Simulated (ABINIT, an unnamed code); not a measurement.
# How the form of the self-energy moves the gap of H6PbCBr3N (Pm), part 2 of 2

How much does the gap of H6PbCBr3N (Pm) depend on the approximation to the self-energy?

ABINIT 10.8.3; PBEsol and many-body steps on it, plane waves. Known limits of the many-body steps: not at the basis limit; no spin-orbit coupling; coarse k mesh.

So far. Step 3 (Screening, 2×2×2 mesh, 165 bands, screening to 98 eV): Local fields lower ε∞ by 12 %. On a Γ-centred mesh this coarse the value itself is usually too large, while a short band sum pulls it down. Step 4 (G0W0, Godby-Needs plasmon pole): The gap on the mesh goes from 2.00 eV to 3.83 eV, a correction of +1.83 eV.

**5. G0W0, Hybertsen-Louie plasmon pole**

Level of this step: G0W0 on PBEsol, plane waves, norm-conserving pseudopotentials (ABINIT).

run.abi

```
acell 3*1.0 Angstrom
rprim 
  6.038531000000 -0.000000000000 -0.000000000000
  -0.000000000000 6.059680000000 0.000000000000
  -0.007679000000 0.000000000000 6.128174000000
ntypat 5
znucl 1 82 6 35 7
natom 12
typat 1 1 1 1 1 1 2 3 4 4 4 5
xred 
  0.218258000000 0.862101000000 0.968190000000
  0.177786000000 0.000000000000 0.198636000000
  0.825095000000 0.851944000000 0.061619000000
  0.869341000000 0.000000000000 0.811715000000
  0.825095000000 0.148056000000 0.061619000000
  0.218258000000 0.137899000000 0.968190000000
  0.475266000000 0.500000000000 0.477994000000
  0.897311000000 0.000000000000 0.988520000000
  0.430028000000 0.500000000000 0.972748000000
  0.434852000000 0.000000000000 0.512708000000
  0.966538000000 0.500000000000 0.440736000000
  0.140606000000 0.000000000000 0.032465000000
pp_dirpath "pseudos"
pseudos "H.upf, Pb.upf, C.upf, Br.upf, N.upf"
ecut 37
ngkpt 2 2 2
nshiftk 1
shiftk 0 0 0
kptopt 1
chksymbreak 0
istwfk *1
occopt 1
irdwfk 1
optdriver 4
nband 165
gwcalctyp 0
ecutsigx 37
symsigma 1
nkptgw 2
kptgw 
  0.5000000000 0.5000000000 0.5000000000
  0.0000000000 0.0000000000 0.0000000000
bdgw 
  43 46
  43 46
ecuteps 3.6
irdscr 1
ppmodel 2
indata_prefix "in"
outdata_prefix "out"
tmpdata_prefix "tmp"
```

Command:

```
> OMP_NUM_THREADS=1 mpirun -n 4 abinit run.abi > log
```

Numbers of over 12 decimals in the logs are rounded to 6 here.

What it wrote:

```text
.Version 10.8.3 of ABINIT. v10.8.2 released Aug 2026.

 Symmetries : space group Pm (#  6); Bravais mP (primitive monocl.)
[... echo of the input left out ...]
== DATASET  1 ==================================================================
-   mpi_nproc: 4, omp_nthreads: 1 (-1 if OMP is not activated)

--- !DatasetInfo
iteration_state: {dtset: 1, }
dimensions: {natom: 12, nkpt: 8, mband: 165, nsppol: 1, nspinor: 1, nspden: 1, mpw: 16306, }
cutoff_energies: {ecut:  37.0, pawecutdg:  -1.0, }
electrons: {nelect:   8.80000000E+01, charge:   0.00000000E+00, occopt:   1.00000000E+00, tsmear:   1.00000000E-02, }

 SIGMA: Calculation of the GW corrections

 Based on a program developped by R.W. Godby, V. Olevano, G. Onida, and L. Reining.
 Incorporated in ABINIT by V. Olevano, G.-M. Rignanese, and M. Torrent.
.Using double precision arithmetic ; gwpc =  8

[... cell and pseudopotentials left out ...]
--------------------------------------------------------------------------------

 ==== K-mesh for the wavefunctions ====
 Number of points in the irreducible wedge :     8
[... list of points left out ...]
 Together with  2 symmetry operations and time-reversal symmetry
 yields     8 points in the full Brillouin Zone.

 ==== Q-mesh for screening function ====
 Number of points in the irreducible wedge :     8
[... list of points left out ...]
 Together with  2 symmetry operations and time-reversal symmetry
 yields     8 points in the full Brillouin Zone.

 vcoul_init : cutoff-mode = AUXILIARY_FUNCTION
 q-points for optical limit:   1
     1)      0.000010    0.000020    0.000030
 setmesh: FFT mesh size selected  =    64x   64x   64
          total number of points  =       262144

 Number of electrons calculated from density =   88.0000; Expected =   88.0000
[...]
number of omega for Sigma on real axis              0
 max omega for Sigma on real axis  [eV]           0.00
 zcut for avoiding poles [eV]                     0.10

 EPSILON^-1 parameters (SCR file):
 dimension of the eps^-1 matrix on file            469
 dimension of the eps^-1 matrix used               469
 number of plane-waves for wavefunctions         16279
 number of bands                                   165
 number of q-points in IBZ                           8
 number of frequencies                               2
 number of real frequencies                          1
 number of imag frequencies                          1

 matrix elements of self-energy operator (all in [eV])

 Perturbative Calculation

--- !SelfEnergy_ee
iteration_state: {dtset: 1, }
kpoint     : [   0.500,    0.500,    0.500, ]
spin       : 1
KS_gap     :    2.005
QP_gap     :    3.876
Delta_QP_KS:    1.871
data: !SigmaeeData |
     Band     E0 <VxcDFT>   SigX SigC(E0)      Z dSigC/dE  Sig(E)    E-E0       E
       43  -0.462 -14.394 -19.340   2.920   0.860  -0.163 -16.135  -1.741  -2.203
       44   0.350 -15.279 -18.521   2.022   0.867  -0.153 -16.337  -1.058  -0.708
       45   2.354 -10.622  -6.649  -3.046   0.877  -0.140  -9.809   0.814   3.168
[...]
--- !SelfEnergy_ee
iteration_state: {dtset: 1, }
kpoint     : [   0.000,    0.000,    0.000, ]
spin       : 1
KS_gap     :    5.072
QP_gap     :    7.342
Delta_QP_KS:    2.270
data: !SigmaeeData |
     Band     E0 <VxcDFT>   SigX SigC(E0)      Z dSigC/dE  Sig(E)    E-E0       E
[...]
45   4.408  -7.707  -3.909  -3.201   0.890  -0.123  -7.176   0.531   4.939
       46   5.519 -11.746  -7.688  -3.055   0.872  -0.146 -10.872   0.875   6.393

== END DATASET(S) ==============================================================
================================================================================

 -outvars: echo values of variables after computation  --------
           etotal      0.0000000000E+00
            nband         165
             nkpt           8
          spgroup           6
 [... the other variables as echoed above ...]

 Calculation completed.
```

Numbers from this step:

| Quantity | Value |
| --- | --- |
| G0W0 gap on the points computed | 3.876 eV |
| starting gap on the mesh | 2.005 eV |
| k of the valence top | 0.5, 0.5, 0.5 |
| k of the conduction bottom | 0.5, 0.5, 0.5 |
| Z at the valence top | 0.867 |
| Z at the conduction bottom | 0.877 |
| least direct G0W0 gap on the computed points | 3.876 eV |

Against G0W0 in ABINIT (2×2×2 mesh, 165 bands, screening to 98 eV, Godby-Needs plasmon pole), the gap moves by +0.041 eV.

**6. G0W0, Engel-Farid plasmon pole**

Edit run.abi of step 5 so:

```diff
@@ -47,3 +47,3 @@
 irdscr 1
-ppmodel 2
+ppmodel 4
 indata_prefix "in"
```

What it wrote:

```text
.Version 10.8.3 of ABINIT. v10.8.2 released Aug 2026.

 Symmetries : space group Pm (#  6); Bravais mP (primitive monocl.)
[... echo of the input left out ...]
== DATASET  1 ==================================================================
-   mpi_nproc: 4, omp_nthreads: 1 (-1 if OMP is not activated)

--- !DatasetInfo
iteration_state: {dtset: 1, }
dimensions: {natom: 12, nkpt: 8, mband: 165, nsppol: 1, nspinor: 1, nspden: 1, mpw: 16306, }
cutoff_energies: {ecut:  37.0, pawecutdg:  -1.0, }
[...]
Band     E0 <VxcDFT>   SigX SigC(E0)      Z dSigC/dE  Sig(E)    E-E0       E
[...]
45   4.408  -7.707  -3.909  -3.096   0.841  -0.189  -7.117   0.590   4.998
       46   5.519 -11.746  -7.688  -3.039   0.810  -0.234 -10.921   0.826   6.345

== END DATASET(S) ==============================================================
================================================================================

 -outvars: echo values of variables after computation  --------
           etotal      0.0000000000E+00
            nband         165
             nkpt           8
          spgroup           6
 [... the other variables as echoed above ...]

 Calculation completed.
```

This step gave:

| Item | Value |
| --- | --- |
| G0W0 gap on the points computed | 3.825 eV |
| starting gap on the mesh | 2.005 eV |
| k of the valence top | 0.5, 0.5, 0.5 |
| k of the conduction bottom | 0.5, 0.5, 0.5 |
| least direct G0W0 gap on the computed points | 3.825 eV |

Against G0W0 in ABINIT (2×2×2 mesh, 165 bands, screening to 98 eV, Godby-Needs plasmon pole), the gap moves by −0.010 eV.

**7. The runs together**

```csv
run,mesh,bands,screening cutoff (eV),DFT gap (eV),gap on the mesh (eV),direct (eV),ε∞ used
"G0W0, Godby-Needs plasmon pole",2×2×2,165,98,2.005,3.835,3.835,6.43
"G0W0, Hybertsen-Louie plasmon pole",2×2×2,165,98,2.005,3.876,3.876,6.43
"G0W0, Engel-Farid plasmon pole",2×2×2,165,98,2.005,3.825,3.825,6.43
```

**8. Summary of results**

```
G0W0, Godby-Needs plasmon pole     : 3.835 eV
G0W0, Hybertsen-Louie plasmon pole : 3.876 eV
G0W0, Engel-Farid plasmon pole     : 3.825 eV
known limits                       : not at the basis limit; no spin-orbit coupling; coarse k mesh
```

G0W0, Hybertsen-Louie plasmon pole: +0.041 eV against G0W0, Godby-Needs plasmon pole. G0W0, Engel-Farid plasmon pole: −0.010 eV against G0W0, Godby-Needs plasmon pole. Bands and cutoff are finite, so the gap is not at the basis limit. The miss can reach some tenths of an eV and take either sign; the mesh is an error of its own. In the G0W0 runs levels were corrected at 2 k points alone, so a gap called «on the mesh» is the least over those, and an edge elsewhere would be missed. The 2×2×2 mesh is coarse for this cell, which bears on the long-range parts of exchange and screening. Where an edge is built on 6p states of lead, bismuth or thallium, scalar-relativistic gaps usually stand too wide, by a few tenths to over one eV. The many-body steps are scalar-relativistic: spin-orbit coupling is not in them.

[Paths, hosts, dates, memory and timing lines, banners, echoed tables and standing remarks are left out of the program output.]

[Logs are printed without paths, hosts, clocks, repeated set-up lines and the standing remarks that a program may print on its own settings, such as how far it seeks lower states.]

[Runs of the session that timed out or met a known fault of the program may be left out.]

[Hosts, paths, dates, database ids (printed as entryN), source tags and the programs' standing remarks are cut or masked in the printed files.]

[G0W0 gaps are taken among the corrected bands and points alone; a level outside them can change the order at an edge.]

[Where the unnamed code stands beside ABINIT at settings called matched, ABINIT's density can come from a denser mesh and the files from another edition; pairs whose starting gaps differed by over 0.03 eV were left out, so agreement reads better than it is.]
